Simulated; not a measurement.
# Where Pb_Mg puts its levels in the gap of MgO (Fm-3m)

Aim: at which Fermi levels does Pb_Mg in MgO (Fm-3m) change its charge? The model is a cell of 54 host atoms with 1 Mg taken out and 1 Pb put in.

Main program and level: unnamed code; place-levels on r2SCAN runs: charge-transition levels and formation energies with image-charge correction and potential alignment at the atomic sites; PAW set soft_1.

**Measured values to reproduce.**

“Electronic structure of alkaline earth and post-transition metal oxides” (2009, arxiv:0908.1581) quotes from earlier work for MgO, rocksalt (bulk crystal): band gap (literature experimental gap) 7.83 eV [Literature value based on experiment; other listed experimental values range from 7.7 to …].

## Step 1: Set-up

The cell holds 54 atoms: 26 Mg, 27 O and 1 Pb. Cell: a = 8.925 Å, b = 8.925 Å, c = 8.925 Å, α = 60.0°, β = 60.0°, γ = 60.0°. It derives from MgO (space group Fm-3m). Nearest the centre at fractional (0.667, 0.667, 0.333): Pb51 at 0.00 Å, O28 at 2.10 Å, O44 at 2.10 Å, O32 at 2.10 Å, O34 at 2.10 Å, O46 at 2.10 Å, O50 at 2.10 Å, Mg9 at 2.98 Å.

Known beforehand: the electronic dielectric constant, 3.24, and the static one, 10.37, from a response run on this crystal (DFPT, PBEsol) at that run's own cell.

The cell's shortest repeat is 8.9 Å.

## Step 2: Charge states

A transition level is the Fermi level at which two charge states cost the same, so each charge needs its own total energy, at its own relaxed structure.

Random displacements of about 0.05 Å break the site symmetry at the start, so that the relaxation can reach a distorted minimum if there is one. Forces are taken at one point at (¼, ¼, ¼). The cell holds 1 electron more than the neutral one, with a uniform background that keeps it neutral on the whole. The electron count is odd, so at least one spin is unpaired; this run locks the moment at 1 μB.

The sampling was tested on the host first: at the k-points planned (1x1x1 shifted 0.25 0.25 0.25) its energy lies 0.020 eV an atom from the dense-mesh value, under the bound of 0.02 eV set for this test; that bounds the host's error, not the defect's.

One state's input; the others differ in charge, spin, start and seed, and in occupations where the table says so.

Input file qm1_M1.relax/input.yaml:

```yaml
crystal:
  lattice:
    - [0.0, 6.31124291, 6.31124291]
    - [6.31124291, 0.0, 6.31124291]
    - [6.31124291, 6.31124291, 0.0]
  atoms:
    - { symbol: Mg, position: [0.0, 0.0, 0.0] }
    - { symbol: O, position: [0.16666667, 0.16666667, 0.16666667] }
[... 6 atom lines left out ...]
    - { symbol: Mg, position: [0.0, 0.33333333, 0.33333333] }
[... 3 atom lines left out ...]
    - { symbol: Mg, position: [0.0, 0.66666667, 0.0] }
[... 1 atom line left out ...]
    - { symbol: Mg, position: [0.0, 0.66666667, 0.33333333] }
[... 5 atom lines left out ...]
    - { symbol: Mg, position: [0.33333333, 0.0, 0.33333333] }
[... 6 atom lines left out ...]
    - { symbol: O, position: [0.5, 0.5, 0.5] }
[... 1 atom line left out ...]
    - { symbol: O, position: [0.5, 0.5, 0.83333333] }
[... 1 atom line left out ...]
    - { symbol: O, position: [0.5, 0.83333333, 0.16666667] }
    - { symbol: Mg, position: [0.33333333, 0.66666667, 0.33333333] }
    - { symbol: O, position: [0.5, 0.83333333, 0.5] }
    - { symbol: Mg, position: [0.33333333, 0.66666667, 0.66666667] }
[... 1 atom line left out ...]
    - { symbol: Mg, position: [0.66666667, 0.0, 0.0] }
[... 1 atom line left out ...]
    - { symbol: Mg, position: [0.66666667, 0.0, 0.33333333] }
[... 4 atom lines left out ...]
    - { symbol: O, position: [0.83333333, 0.5, 0.16666667] }
    - { symbol: Mg, position: [0.66666667, 0.33333333, 0.33333333] }
    - { symbol: O, position: [0.83333333, 0.5, 0.5] }
    - { symbol: Mg, position: [0.66666667, 0.33333333, 0.66666667] }
[... 1 atom line left out ...]
    - { symbol: Mg, position: [0.66666667, 0.66666667, 0.0] }
    - { symbol: O, position: [0.83333333, 0.83333333, 0.16666667] }
    - { symbol: Pb, position: [0.66666667, 0.66666667, 0.33333333] }
[... 1 atom line left out ...]
    - { symbol: Mg, position: [0.66666667, 0.66666667, 0.66666667] }
    - { symbol: O, position: [0.83333333, 0.83333333, 0.83333333] }
  host:
    repeats: [3, 3, 3]
    atoms:
      - { symbol: Mg, position: [0.0, 0.0, 0.0] }
      - { symbol: O, position: [0.5, 0.5, 0.5] }
total_charge: -1
basis:
  ecutwfc: 500
  xc_grid: 2
hamiltonian:
  xc: r2scan
  pseudopotentials: { kind: paw, paw: { folder: soft_1 } }
kpoints:
  mp_grid: { grid: [1, 1, 1], shift: [0.25, 0.25, 0.25] }
magnetization:
  spin_polarized: true
  initial_magnetization: 1
  spin_locking: { lock_magnetization: hard }
scf:
  occupations: { method: fixed }
  max_iter: 60
output:
  forces: true
  charged_corrections:
    epsilon: 3.24
    static_epsilon: 10.37
    defect_position: [0.666667, 0.666667, 0.333333]
relax:
  f_tol: 0.02
  max_steps: 80
  random_displacement: { amplitude: 0.05, seed: 6513 }
checkpoint:
  write: "../qm1_M1.relax.run"
  compress: false
  write_wavefunctions: true
  write_every: 100000
```

Command:

```console
$ dft run input.yaml --threads 4 --pin off --max-ram 7536MiB --backend cpu --events-out ev --progress --plain --runs-dir out
```

Defect states can disperse in a cell of this size, so the energy is taken again at a 2×2×2 shifted mesh, on the relaxed structure.

The run of this state that the levels use, under r2SCAN:

Input file qm1_M1.point/input.yaml:

```yaml
crystal:
  checkpoint: "../qm1_M1.relax.run"
  host: checkpoint
total_charge: -1
basis:
  ecutwfc: 500
  xc_grid: 2
hamiltonian:
  xc: r2scan
  pseudopotentials: { kind: paw, paw: { folder: soft_1 } }
kpoints:
  mp_grid: { grid: [2, 2, 2], shift: [0.5, 0.5, 0.5] }
magnetization:
  spin_polarized: true
  initial_magnetization: 1
  spin_locking: { lock_magnetization: hard }
scf:
  occupations: { method: fermi_dirac, width: 0.01 }
  max_iter: 60
output:
  forces: true
  eigenvalues: true
  charged_corrections:
    epsilon: 3.24
    static_epsilon: 10.37
    defect_position: [0.666667, 0.666667, 0.333333]
  eigenstates: { localisation: true }
  populations: true
  efg: {}
  band_densities: [{ bands: [v1, v1] }, { bands: [c1, c1] }]
  write_density: true
  write_potential: true
  volumetric_format: npy
  elf: true
checkpoint:
  read: "../qm1_M1.relax.run"
  write: "../qm1_M1.point.run"
  compress: false
  write_wavefunctions: false
  write_every: 100000
```

Relaxations under r2SCAN at one point at (¼, ¼, ¼); times on 4 threads of Arm Neoverse V2, shared host:

```csv
charge,moment (μB),occupations,outcome,steps,largest displacement against the far atoms (Å),time
−1,1,fixed,converged,10,0.28,4.7 min
0,0,fixed,converged,5,0.21,64 s
+1,1,fixed,converged,5,0.13,2.2 min
```

Single points under r2SCAN at a 2×2×2 shifted mesh; times on 4 threads of Arm Neoverse V2, shared host:

```csv
charge,moment (μB),occupations,outcome,time
−1,1,fermi-dirac,converged,2.4 min
0,0,fermi-dirac,converged,53 s
+1,1,fermi-dirac,converged,2 min
```

Distances (Å) from Pb51 to the nearest atoms after relaxation with r2SCAN:

```csv
charge,moment (μB),1.,2.,3.,4.,5.,6.
−1,1,O 2.36,O 2.36,O 2.36,O 2.36,O 2.36,O 2.36
0,0,O 2.31,O 2.31,O 2.31,O 2.31,O 2.31,O 2.31
+1,1,O 2.24,O 2.24,O 2.24,O 2.24,O 2.24,O 2.24
```

## Step 3: Levels against the band edges, r2SCAN

A charged cell interacts with its images and the background, and its potential has another zero than the host's. place-levels removes the first by a point-charge model, screened by the static dielectric constant since the ions have relaxed around the charge, and the second by comparing potentials at atoms far from the defect.

The host is a run of the defect-free crystal in the same cutoffs, grids and k-points, so that basis and sampling errors cancel in part in the differences. The host is run in a cell of 2 atoms on a matching mesh. Its band edges are searched through the zone by a band path, so the gap is smaller than, or equal to, that on the mesh. Chemical potentials are energies per atom of Mg (hcp) and Pb (fcc), run with the same functional and cutoff.

Input file levels.point.yaml:

```yaml
host:
  run: host.point.run
states: [qm1_M1.point.run, q0.point.run, qp1_M1.point.run]
geometry_from:
  qm1_M1.point.run: qm1_M1.relax.run
  q0.point.run: q0.relax.run
  qp1_M1.point.run: qp1_M1.relax.run
chemical_potentials:
  Mg:
    energy: -1926.407918
    dataset: "<sha256 of the dataset>"
  Pb:
    energy: -11922.911313
    dataset: "<sha256 of the dataset>"
epsilon: 3.24
static_epsilon: 10.37
vertical:
  - { from: qm1_M1.point.run, to: qm1_M1.point_neutral.run }
  - { from: qp1_M1.point.run, to: qp1_M1.point_neutral.run }
```

Command:

```console
$ dft place-levels levels.point.yaml -- --threads 4 --pin off --max-ram 7536MiB
```

Numbers of over 12 decimals in the logs are rounded to 6 here.

What it wrote:

```text
[... repeated set-up lines and file paths are left out, and long positions are rounded to six places ...]
(+1/0) 2.488 eV above the valence edge, 3.189 eV under the conduction edge
(0/-1) 6.175 eV above the valence edge (+6.568 eV without the band-filling correction), in the conduction band
formation energy of charge +1: +5.294 eV with the Fermi level at the valence edge
formation energy of charge 0: +7.782 eV with the Fermi level at the valence edge
formation energy of charge -1: +13.957 eV with the Fermi level at the valence edge
vertical -1 to 0: no energy, since no alignment is typed
  the change from vertical[0].from (qm1_M1.point.run) to vertical[0].to (qm1_M1.point_neutral.run): by its potential at epsilon 3.24 it stands at 0.667 0.667 0.334, with an rms radius of about 1.7 Å (1.0 1.0 1.0 Å across the planes of the cell's vectors); [...]
vertical +1 to 0: no energy, since no alignment is typed
  the change from vertical[1].from (qp1_M1.point.run) to vertical[1].to (qp1_M1.point_neutral.run): by its potential at epsilon 3.24 it stands at 0.667 0.665 0.334, with an rms radius of about 2.1 Å (1.2 1.2 1.2 Å across the planes of the cell's vectors); [...]
  edges by r2scan, gap 5.678 eV; the host is sampled to repeats of 17.85 Å
  the defect's cells are sampled to repeats of 17.85 Å, like sampling
  charge +1: -77453.6034 eV with its correction of +0.754 eV, at epsilon 10.37, aligned at sites: +0.5020 eV, mean over 21 atomic sites at or beyond 4.46 Å from the defect at [0.6667, 0.6667, 0.3333], with -0.000000 for the charge's moments and without [...]
  charge 0: +0.000 eV for its dipole among its images, +0.000 omitted
  charge -1: -77429.1785 eV with its correction of -0.245 eV, at epsilon 10.37, aligned at sites: +0.4977 eV, mean over 21 atomic sites at or beyond 4.46 Å from the defect at [0.6667, 0.6667, 0.3333], with +0.000000 for the charge's moments and without [...]
  of states[2] (qp1_M1.point.run): its alignment with the host at atomic sites is doubtful: the cell is too small to show whether the defect's potential has decayed: take a larger one; stability_check_not_made
  of states[1] (q0.point.run): its alignment with the host at atomic sites is doubtful: the cell is too small to show whether the defect's potential has decayed: take a larger one
  of states[0] (qm1_M1.point.run): a band-filling correction moves a carrier to the host's band edge, which changes its energy by -0.393 eV; [...]
  of vertical[0].from (qm1_M1.point.run): stability_check_not_made
  of vertical[1].from (qp1_M1.point.run): stability_check_not_made
```

Elapsed: 0.24 s, on 4 threads of Arm Neoverse V2, shared host.

Levels between the charges placed, in eV above the valence top:

```csv
,gap (eV),(+1/0),(0/−1)
r2SCAN,5.68,2.49,6.17
```

Corrections by state:

```csv
charge,moment (μB),image terms and alignment (eV),band filling (eV),ε used,"over the lowest of its charge, as the program ranks them, band filling apart (eV)"
+1,1.0,0.754,-,10.37,0.000
0,0.0,0.000,-,-,0.000
−1,1.0,-0.245,-0.393,10.37,0.000
```

The charged structures listed were also run neutral, and place-levels reads from each pair, by the potential or the spins, how wide the charge is by which they differ; that can be the carrier of either run.

```csv
charge,rms radius (Å),spread where it is widest against the cell (Å),wide from (Å),reading
+1,2.1,1.20,1.26,narrow
−1,1.7,0.97,1.26,narrow
```

The neutral runs of these pairs need not share the spin of the lowest neutral state, and very wide values only mean spread over the cell.

From the program's caveats on the states, each cut to its opening words:

- charge +1 (1 μB), 0, −1 (1 μB): its alignment with the host at atomic sites is doubtful: the cell is too small to show whether the defect's potential has decayed: take a larger one
- charge +1 (1 μB), −1 (1 μB): flagged: stability check not made
- charge −1 (1 μB): a band-filling correction moves a carrier to the host's band edge, which changes its energy by -0.393 eV

The host's formation energy from the elements is -2.963 eV per atom; it sets how far the chemical potentials can move.

Limit set by the element alone; other compounds of these elements are not counted. Chemical potentials from the elements' reference states: Mg 0.00 eV, O -5.93 eV, Pb 0.00 eV. Formation energies (Mg-rich), with the Fermi level at the valence top and at the conduction bottom (gap 5.68 eV):

```csv
charge,at valence top (eV),at conduction bottom (eV),correction included (eV)
+1,5.29,10.97,0.75
0,7.78,7.78,0.00
−1,13.96,8.28,-0.64
```

| Fermi level (eV) | lowest formation energy (eV) |
| --- | --- |
| 0.00 | 5.29 |
| 0.52 | 5.81 |
| 1.03 | 6.33 |
| 1.55 | 6.84 |
| 2.06 | 7.36 |
| 2.58 | 7.78 |
| 3.10 | 7.78 |
| 3.61 | 7.78 |
| 4.13 | 7.78 |
| 4.65 | 7.78 |
| 5.16 | 7.78 |
| 5.68 | 7.78 |

Limit set by the element alone; other compounds of these elements are not counted. Chemical potentials from the elements' reference states: O 0.00 eV, Mg -5.93 eV, Pb 0.00 eV. Formation energy by charge state (O-rich; gap 5.68 eV):

```csv
charge,at valence top (eV),at conduction bottom (eV),correction included (eV)
+1,-0.63,5.05,0.75
0,1.86,1.86,0.00
−1,8.03,2.35,-0.64
```

(Fermi level (eV), lowest formation energy (eV)): (0.00, -0.63), (0.52, -0.12), (1.03, 0.40), (1.55, 0.92), (2.06, 1.43), (2.58, 1.86), (3.10, 1.86), (3.61, 1.86), (4.13, 1.86), (4.65, 1.86), (5.16, 1.86), (5.68, 1.86)

## Step 4: Effect of the sampling

The relaxations' own energies give the levels at their sampling, for comparison.

Input file levels.relax_mesh.yaml:

```yaml
host:
  run: host.relax.run
states: [qm1_M1.relax.run, q0.relax.run, qp1_M1.relax.run]
chemical_potentials:
  Mg:
    energy: -1926.407918
    dataset: "<sha256 of the dataset>"
  Pb:
    energy: -11922.911313
    dataset: "<sha256 of the dataset>"
```

Command:

```console
$ dft place-levels levels.relax_mesh.yaml -- --threads 4 --pin off --max-ram 7536MiB
```

What it wrote:

```text
(+1/0) 2.370 eV above the valence edge, 3.289 eV under the conduction edge
[...]
formation energy of charge +1: +5.321 eV with the Fermi level at the valence edge
formation energy of charge 0: +7.691 eV with the Fermi level at the valence edge
formation energy of charge -1: +13.913 eV with the Fermi level at the valence edge
  edges by r2scan, gap 5.659 eV; the host is sampled to repeats of 8.93 Å
[... the lines on each state left out ...]
```

Wall time 0.07 s (4 threads).

Levels between neighbouring charges, in eV above the valence top:

```csv
,gap (eV),(+1/0),(0/−1)
"one point at (¼, ¼, ¼)",5.66,2.37,6.22
a 2×2×2 shifted mesh,5.68,2.49,6.17
```

Going from one point at (¼, ¼, ¼) to a 2×2×2 shifted mesh moves the levels that carry no band-filling term by up to 0.12 eV and formation energies against the elements by up to 0.09 eV; band-filling terms, which differ between samplings, are in these energies.

## Step 5: What came out

| Item | Value |
| --- | --- |
| gap of the host | 5.68 eV (r2SCAN) |
| level (plus 1/0) | 2.49 eV above the valence top |
| level (0/minus 1) | 6.17 eV above the valence top, past the conduction bottom (6.57 eV above the valence top without the band-filling term) |
| lowest of the charges placed, just above the valence top (0.02 eV) | +1 |
| lowest of the charges placed, just below the conduction bottom (0.02 eV) | 0 |
| lowest formation energy at mid-gap of the charges run, Mg-rich | 7.78 eV |
| lowest formation energy at mid-gap of the charges run, O-rich | 1.86 eV |

**Reading.** Of the charges placed (−1, 0 and +1), the lowest changes at 2.49 eV (+1/0) above the valence top, in a gap of 5.68 eV. Charges above +1 were not placed, so these runs say nothing of levels that involve them. States placed: +1 at 1 μB; 0 at 0 μB; −1 at 1 μB. Other spin states or structures, where not listed, weren't placed. The program finds carriers beyond a band edge of the host and adds a band-filling term at charge −1 (-0.39 eV); steps to such a charge show no bound level, and a defect level inside a band would be read the same way. Pb is taken at its element; compounds, which aren't counted here, bound the chemical potentials and would shift these formation energies. Going from one point at (¼, ¼, ¼) to a 2×2×2 shifted mesh moves the levels that carry no band-filling term by up to 0.12 eV and formation energies against the elements by up to 0.09 eV; band-filling terms, which differ between samplings, are in these energies. The program doubts the alignment of potentials for at least one state, a sign that the cell is small. What this leaves open: the images are only 8.9 Å apart; r2SCAN makes the gap too small and tends to spread out bound carriers; where a gas molecule sets a chemical potential or the host's formation energy, its binding is uncorrected; spin–orbit coupling, which can matter with heavy atoms, is left out; force components of up to 0.21 eV/Å remain in a run at the final settings.

Computed beside measured:

| quantity | measured | r2SCAN |
| --- | --- | --- |
| band gap (least gap of the host) (eV) | 7.83 | 5.68 (-2.15 eV) |

Measured values from arxiv:0908.1581 (2009).

How well it matches: The band gap is off by -2.15 eV: a clear miss. Local and semilocal functionals usually give gaps below the measured ones. Zero-point and thermal motion shift the measured gap.

[Logs are printed without paths, hosts, clocks, repeated set-up lines and the standing remarks that a program may print on its own settings, such as how far it seeks lower states.]

[Hosts, paths, dates, database ids (printed as entryN), source tags and the programs' standing remarks are cut or masked in the printed files.]

[Where a table of states has a column of steps, it counts the stored structures, which are thinned; the runs took as many ionic steps or more.]

[A defect's name tells the site on which it was built; relaxed atoms can leave that site.]

[For some hosts the program warned that the k-mesh of the response run may be too coarse for force constants and the static dielectric constant; such warnings are not shown here.]
